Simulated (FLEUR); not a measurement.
# EuHCl: parallel and opposed starts, part 2 of 3

A self-consistent run ends on one state, which hangs on the start. Several orders of EuHCl are started in FLEUR and their energies compared.

FLEUR MaX-R8.1; PBE with U = 6 eV on Eu f; all-electron FLAPW, Dirac cores, scalar-relativistic bands.

So far, largest spin moment in the muffin-tin sphere (μB): step 2 (run 1 (ferro ++)) 6.95.

## (3) Run 2 (antiferro +-)

Reversing part of the moments tests the sign of the couplings between them.

File inp.xml:

```
<?xml version="1.0" encoding="UTF-8" standalone="no"?>
<fleurInput fleurInputVersion="0.39">
   <comment>
      EuHCl
   </comment>
   <calculationSetup>
      <cutoffs Kmax="3.6" Gmax="10.8" GmaxXC="10.8" numbands="0"/>
      <scfLoop itmax="130" minDistance="0.0001" maxIterBroyd="15" imix="Anderson" alpha="0.05" precondParam="0.0" spinf="2.0" sdNocoIR="T"/>
      <coreElectrons ctail="T" frcor="F" kcrel="0" coretail_lmax="0"/>
      <xcFunctional name="pbe" relativisticCorrections="F"/>
      <magnetism jspins="2"/>
      <soc l_soc="F" theta="0.0" phi="0.0" spav="F"/>
      <expertModes spex="0" secvar="F"/>
      <geometryOptimization l_f="F" forcealpha="1.0" forcemix="BFGS" epsdisp="0.00001" epsforce="0.00001"/>
      <ldaU l_linMix="F" mixParam="0.05" spinf="1.0"/>
   </calculationSetup>
   <cell>
      <bzIntegration valenceElectrons="50.0" mode="hist" fermiSmearingEnergy="0.00293995">
         <kPointListSelection listName="default-1"/>
         <xi:include xmlns:xi="http://www.w3.org/2001/XInclude" href="kpts.xml"> </xi:include>
      </bzIntegration>
      <xi:include xmlns:xi="http://www.w3.org/2001/XInclude" href="sym.xml"> </xi:include>
      <bulkLattice scale="1.0">
         <bravaisMatrix>
            <row-1>    7.5947650562788231     0.0000000000000000     0.0000000000000000</row-1>
            <row-2>    0.0000000000000000     7.5947650562788231     0.0000000000000000</row-2>
            <row-3>    0.0000000000000000     0.0000000000000000    13.0957792722781985</row-3>
         </bravaisMatrix>
      </bulkLattice>
   </cell>
   <atomSpecies>
      <species name="Europium (7.001" element="Eu" atomicNumber="63">
         <mtSphere radius="2.8" gridPoints="925" logIncrement="0.014"/>
         <atomicCutoffs lmax="10" lnonsphr="8"/>
         <electronConfig flipSpins="F">
            <coreConfig>(1s1/2) (2s1/2) (2p1/2) (2p3/2) (3s1/2) (3p1/2) (3p3/2) (4s1/2) (3d3/2) (3d5/2) (4p1/2) (4p3/2) (4d3/2) (4d5/2)</coreConfig>
            <valenceConfig>(5s1/2) (5p1/2) (5p3/2) (6s1/2) (4f5/2) (4f7/2)</valenceConfig>
            <stateOccupation state="(4f5/2)" spinUp="3.0" spinDown="0.0"/>
            <stateOccupation state="(4f7/2)" spinUp="4.0" spinDown="0.0"/>
         </electronConfig>
         <energyParameters s="6" p="6" d="5" f="4"/>
         <ldaU l="3" U="6.0" J="0.0" l_amf="F"/>
         <lo type="SCLO" l="0" n="5" eDeriv="0"/>
         <lo type="SCLO" l="1" n="5" eDeriv="0"/>
      </species>
      <species name="Europium (-7.001" element="Eu" atomicNumber="63">
         <mtSphere radius="2.8" gridPoints="925" logIncrement="0.014"/>
         <atomicCutoffs lmax="10" lnonsphr="8"/>
         <electronConfig flipSpins="F">
            <coreConfig>(1s1/2) (2s1/2) (2p1/2) (2p3/2) (3s1/2) (3p1/2) (3p3/2) (4s1/2) (3d3/2) (3d5/2) (4p1/2) (4p3/2) (4d3/2) (4d5/2)</coreConfig>
            <valenceConfig>(5s1/2) (5p1/2) (5p3/2) (6s1/2) (4f5/2) (4f7/2)</valenceConfig>
            <stateOccupation state="(4f5/2)" spinUp="0.0" spinDown="3.0"/>
            <stateOccupation state="(4f7/2)" spinUp="0.0" spinDown="4.0"/>
         </electronConfig>
         <energyParameters s="6" p="6" d="5" f="4"/>
         <ldaU l="3" U="6.0" J="0.0" l_amf="F"/>
         <lo type="SCLO" l="0" n="5" eDeriv="0"/>
         <lo type="SCLO" l="1" n="5" eDeriv="0"/>
      </species>
      <species name="Hydrogen (H)" element="H" atomicNumber="1">
         <mtSphere radius="1.37" gridPoints="453" logIncrement="0.019"/>
         <atomicCutoffs lmax="6" lnonsphr="4"/>
         <electronConfig flipSpins="F">
            <coreConfig></coreConfig>
            <valenceConfig>(1s1/2)</valenceConfig>
            <stateOccupation state="(1s1/2)" spinUp="0.500000" spinDown="0.500000"/>
         </electronConfig>
         <energyParameters s="1" p="2" d="3" f="4"/>
      </species>
      <species name="Chlorine (Cl)" element="Cl" atomicNumber="17">
         <mtSphere radius="2.77" gridPoints="915" logIncrement="0.013"/>
         <atomicCutoffs lmax="10" lnonsphr="8"/>
         <electronConfig flipSpins="F">
            <coreConfig>(1s1/2) (2s1/2) (2p1/2) (2p3/2)</coreConfig>
            <valenceConfig>(3s1/2) (3p1/2) (3p3/2)</valenceConfig>
            <stateOccupation state="(3p1/2)" spinUp="0.833333" spinDown="0.833333"/>
            <stateOccupation state="(3p3/2)" spinUp="1.666667" spinDown="1.666667"/>
         </electronConfig>
         <energyParameters s="3" p="3" d="3" f="4"/>
      </species>
   </atomSpecies>
   <atomGroups>
      <atomGroup species="Europium (7.001">
         <relPos label="                   1">.0000000000 1.000/2.000 -.2014565000</relPos>
         <force calculate="T" relaxXYZ="TTT"/>
      </atomGroup>
      <atomGroup species="Europium (-7.001">
         <relPos label="                   2">1.000/2.000 .0000000000 .2014565000</relPos>
         <force calculate="T" relaxXYZ="TTT"/>
      </atomGroup>
      <atomGroup species="Hydrogen (H)">
         <relPos label="                   3">.0000000000 .0000000000 .0000000000</relPos>
         <relPos label="                   4">1.000/2.000 1.000/2.000 .0000000000</relPos>
         <force calculate="T" relaxXYZ="TTT"/>
      </atomGroup>
      <atomGroup species="Chlorine (Cl)">
         <relPos label="                   5">.0000000000 1.000/2.000 .3505512700</relPos>
         <force calculate="T" relaxXYZ="TTT"/>
      </atomGroup>
      <atomGroup species="Chlorine (Cl)">
         <relPos label="                   6">1.000/2.000 .0000000000 -.3505512700</relPos>
         <force calculate="T" relaxXYZ="TTT"/>
      </atomGroup>
   </atomGroups>
   <output dos="F" band="F" slice="F">
      <bandDOS minEnergy="-.5*Htr" maxEnergy="0.5*Htr" sigma="0.015" storeEVData="T"/>
      <plotting iplot="0" polar="F">
         <plot TwoD="T" vec1="  1.0  0.0  0.0" vec2="  0.0  1.0  0.0" vec3="  0.0  0.0  1.0" zero="  0.0  0.0  0.0" file="plot"/>
      </plotting>
      <moessbauerParams electricFieldGradient="F" isomerShift="F" coreHyperfine="F" valenceHyperfine="F"/>
   </output>
</fleurInput>
```

File crystal.txt:

```
EuHCl
&input film=F cartesian=F /
4.01897659000  0.00000000000  0.00000000000
0.00000000000  4.01897659000  0.00000000000
0.00000000000  0.00000000000  6.92998795000
1.8897261246
1.0 1.0 1.0

6
63 0.00000000000  0.50000000000  0.79854350000 : 7.001
63 0.50000000000  0.00000000000  0.20145650000 : -7.001
1 0.00000000000  0.00000000000  0.00000000000
1 0.50000000000  0.50000000000  0.00000000000
17 0.00000000000  0.50000000000  0.35055127000
17 0.50000000000  0.00000000000  0.64944873000

&kpt div1=6 div2=6 div3=6 gamma=T /
```

Started as:

```sh
$ OMP_NUM_THREADS=1 inpgen -f crystal.txt > inpgen.log  # inp.xml is then edited as shown
$ OMP_NUM_THREADS=1 mpirun -n 4 fleur_MPI > fleur.log
```

The program printed:

```text
[banner, memory and clock lines left out]
Welcome to FLEUR        (www.flapw.de)
      MaX-Release 8.1          (www.max-centre.eu)

 ========== k-point set info ==========
 Selected k-point list: default-1
 k-point list type: mesh
 6 x 6 x 6
 Number of k points: 40

 ------------Calculation Setup---------------------------
 Number of PE/node        :            4
 Number of OMP-threads    :            1
 k-points in parallel     :            4
 pe's per k-point         :            1
 No of k-point loops      :           10
 Eigenvalue solver        :       lapack
 Number of basis functions:          647
 Approximate size of matrices (H+S) per k-point:         0.012 GB
Nuclear radius smaller than smallest radial mesh point for atom type 3 -- skipping its core isomer shift
 Iteration:     1   Distance:       7.86471356 me/bohr^3
Nuclear radius smaller than smallest radial mesh point for atom type 3 -- skipping its core isomer shift
 Iteration:     2   Distance:       7.17216135 me/bohr^3
Nuclear radius smaller than smallest radial mesh point for atom type 3 -- skipping its core isomer shift
 Iteration:     3   Distance:       3.38468181 me/bohr^3
Nuclear radius smaller than smallest radial mesh point for atom type 3 -- skipping its core isomer shift
 Iteration:     4   Distance:       2.18229390 me/bohr^3
Nuclear radius smaller than smallest radial mesh point for atom type 3 -- skipping its core isomer shift
 Iteration:     5   Distance:       1.06195471 me/bohr^3
Nuclear radius smaller than smallest radial mesh point for atom type 3 -- skipping its core isomer shift
 Iteration:     6   Distance:       0.47290906 me/bohr^3
Nuclear radius smaller than smallest radial mesh point for atom type 3 -- skipping its core isomer shift
 Iteration:     7   Distance:       0.33627524 me/bohr^3
Nuclear radius smaller than smallest radial mesh point for atom type 3 -- skipping its core isomer shift
 Iteration:     8   Distance:       0.08052413 me/bohr^3
Nuclear radius smaller than smallest radial mesh point for atom type 3 -- skipping its core isomer shift
 Iteration:     9   Distance:       0.04989902 me/bohr^3
Nuclear radius smaller than smallest radial mesh point for atom type 3 -- skipping its core isomer shift
 Iteration:    10   Distance:       0.01847325 me/bohr^3
Nuclear radius smaller than smallest radial mesh point for atom type 3 -- skipping its core isomer shift
 Iteration:    11   Distance:       0.01101631 me/bohr^3
Nuclear radius smaller than smallest radial mesh point for atom type 3 -- skipping its core isomer shift
 Iteration:    12   Distance:       0.00861426 me/bohr^3
Nuclear radius smaller than smallest radial mesh point for atom type 3 -- skipping its core isomer shift
 Iteration:    13   Distance:       0.00182967 me/bohr^3
Nuclear radius smaller than smallest radial mesh point for atom type 3 -- skipping its core isomer shift
 Iteration:    14   Distance:       0.00143089 me/bohr^3
Nuclear radius smaller than smallest radial mesh point for atom type 3 -- skipping its core isomer shift
 Iteration:    15   Distance:       0.00075713 me/bohr^3
Nuclear radius smaller than smallest radial mesh point for atom type 3 -- skipping its core isomer shift
 Iteration:    16   Distance:       0.00069271 me/bohr^3
Nuclear radius smaller than smallest radial mesh point for atom type 3 -- skipping its core isomer shift
 Iteration:    17   Distance:       0.00026280 me/bohr^3
Nuclear radius smaller than smallest radial mesh point for atom type 3 -- skipping its core isomer shift
 Iteration:    18   Distance:       0.00013295 me/bohr^3
Nuclear radius smaller than smallest radial mesh point for atom type 3 -- skipping its core isomer shift
 Iteration:    19   Distance:       0.00004833 me/bohr^3

 ********************************************************************
 Run finished successfully
 Stop message:
   all done
 ********************************************************************

--- out.xml (last complete iteration) ---
<iteration numberForCurrentRun="   19" overallNumber="   19">
         [... left out ...]
         <bandgap value="2.5054139196" units="eV"/>
         <sumValenceSingleParticleEnergies value="-7.5634654738" units="Htr"/>
         <FermiEnergy value="0.1892988262" units="Htr"/>
         <valenceDensity>
            <mtCharges spin="1">
               <mtCharge atomType="1" total="11.0482715" s="1.0371918" p="2.9325982" d="0.1729729" f="6.9023218"/>
               <mtCharge atomType="2" total="4.0909142" s="1.0294736" p="2.9038296" d="0.1358436" f="0.0185916"/>
               <mtCharge atomType="3" total="0.3840219" s="0.3802174" p="0.0031888" d="0.0005330" f="0.0000736"/>
               <mtCharge atomType="4" total="3.4626975" s="0.9550240" p="2.4834316" d="0.0181027" f="0.0043515"/>
               <mtCharge atomType="5" total="3.4552718" s="0.9542465" p="2.4687826" d="0.0239319" f="0.0057033"/>
            </mtCharges>
            <mtCharges spin="2">
               <mtCharge atomType="1" total="4.0909142" s="1.0294736" p="2.9038296" d="0.1358436" f="0.0185916"/>
               <mtCharge atomType="2" total="11.0482715" s="1.0371918" p="2.9325982" d="0.1729729" f="6.9023218"/>
               <mtCharge atomType="3" total="0.3840219" s="0.3802174" p="0.0031888" d="0.0005330" f="0.0000736"/>
               <mtCharge atomType="4" total="3.4552718" s="0.9542465" p="2.4687826" d="0.0239319" f="0.0057033"/>
               <mtCharge atomType="5" total="3.4626975" s="0.9550240" p="2.4834316" d="0.0181027" f="0.0043515"/>
            </mtCharges>
            <spinDependentCharge spin="1" total="25.0000000" interstitial="2.1748011" mtSpheres="22.8251989"/>
            <spinDependentCharge spin="2" total="25.0000000" interstitial="2.1748011" mtSpheres="22.8251989"/>
            <totalCharge value="50.0000000000"/>
         </valenceDensity>
         [... left out ...]
         <magneticMomentsInMTSpheres units="muBohr">
            <globalMagMoment atomType="1" vec="0.00000   0.00000   6.95736"/>
            <localMagMoment atomType="1" vec="0.00000   0.00000   6.95736"/>
            <globalMagMoment atomType="2" vec="0.00000   0.00000  -6.95736"/>
            <localMagMoment atomType="2" vec="0.00000   0.00000  -6.95736"/>
            <globalMagMoment atomType="3" vec="0.00000   0.00000   0.00000"/>
            <localMagMoment atomType="3" vec="0.00000   0.00000   0.00000"/>
            <globalMagMoment atomType="4" vec="0.00000   0.00000   0.00743"/>
            <localMagMoment atomType="4" vec="0.00000   0.00000   0.00743"/>
            <globalMagMoment atomType="5" vec="0.00000   0.00000  -0.00743"/>
            <localMagMoment atomType="5" vec="0.00000   0.00000  -0.00743"/>
         </magneticMomentsInMTSpheres>
         [... left out ...]
         <totalEnergy value="   -22629.4525408282" units="Htr">
            <sumOfEigenvalues value="   -13870.7872550446">
               <coreElectrons value="-13863.2237895708"/>
               <valenceElectrons value="-7.5634654738"/>
            </sumOfEigenvalues>
            <densityCoulombPotentialIntegral value="-37689.9767942035"/>
            <densityEffectivePotentialIntegral value="-38401.1534583357"/>
            <chargeDenXCDenIntegral value="-544.7459605107"/>
            <FockExchangeEnergyValence value="0.0000000000"/>
            <FockExchangeEnergyCore value="0.0000000000"/>
         [... left out ...]
            <dftUCorrection value="-1.5007178268"/>
            <tkbTimesEntropy value="0.0000000000"/>
            <freeEnergy value="-22629.4525408282"/>
            <extrapolationTo0K value="-22629.4525408282"/>
         </totalEnergy>
         [... left out ...]
         <ldaUDensityMatrixConvergence>
            <distance spin="1" distance="0.000000"/>
            <distance spin="2" distance="0.000000"/>
         </ldaUDensityMatrixConvergence>
         <densityConvergence units="me/bohr^3">
            <chargeDensity spin="1" distance="0.0000337105"/>
            <chargeDensity spin="2" distance="0.0000337105"/>
            <overallChargeDensity distance="0.0000470131"/>
            <spinDensity distance="0.0000483255"/>
         </densityConvergence>
      </iteration>
```

Run time: 1.9 min. Hardware: 4 MPI ranks of Intel Xeon Platinum 8488C (Sapphire Rapids), shared host; peak memory 0.51 GiB; 7.6 min of CPU time.

Spin moment in the muffin-tin sphere by atom:

| atom | spin moment in the muffin-tin sphere (μB) |
| --- | --- |
| Eu1 | 6.96 |
| Eu2 | -6.96 |
| H3 | 0.00 |
| H4 | 0.00 |
| Cl5 | 0.01 |
| Cl6 | -0.01 |

Read from the output:

```yaml
free_energy: -615778.7736 eV
program_s_band_gap_on_this_mesh_in_a_metal_only_a_level_spacing: 2.505 eV
magnetization: 0 μB
final_state: antiferromagnetic
```

It lies 1.10 meV a seeded atom under the first start, and its largest moment is 6.96 μB against 6.95 μB.

(Part 2 of 3 ends here.)

[Logs and program files are shortened in this print: banners, set-up blocks, solver, clock and traceback lines can be left out without a mark of their own.]

[Logs are printed without paths, hosts, clocks, repeated set-up lines and the standing remarks that a program may print on its own settings, such as how far it seeks lower states.]

[Hosts, paths, dates, database ids (printed as entryN), source tags and the programs' standing remarks are cut or masked in the printed files.]

[Where a cell is said to come from a database of computed structures, the database is the Materials Project.]
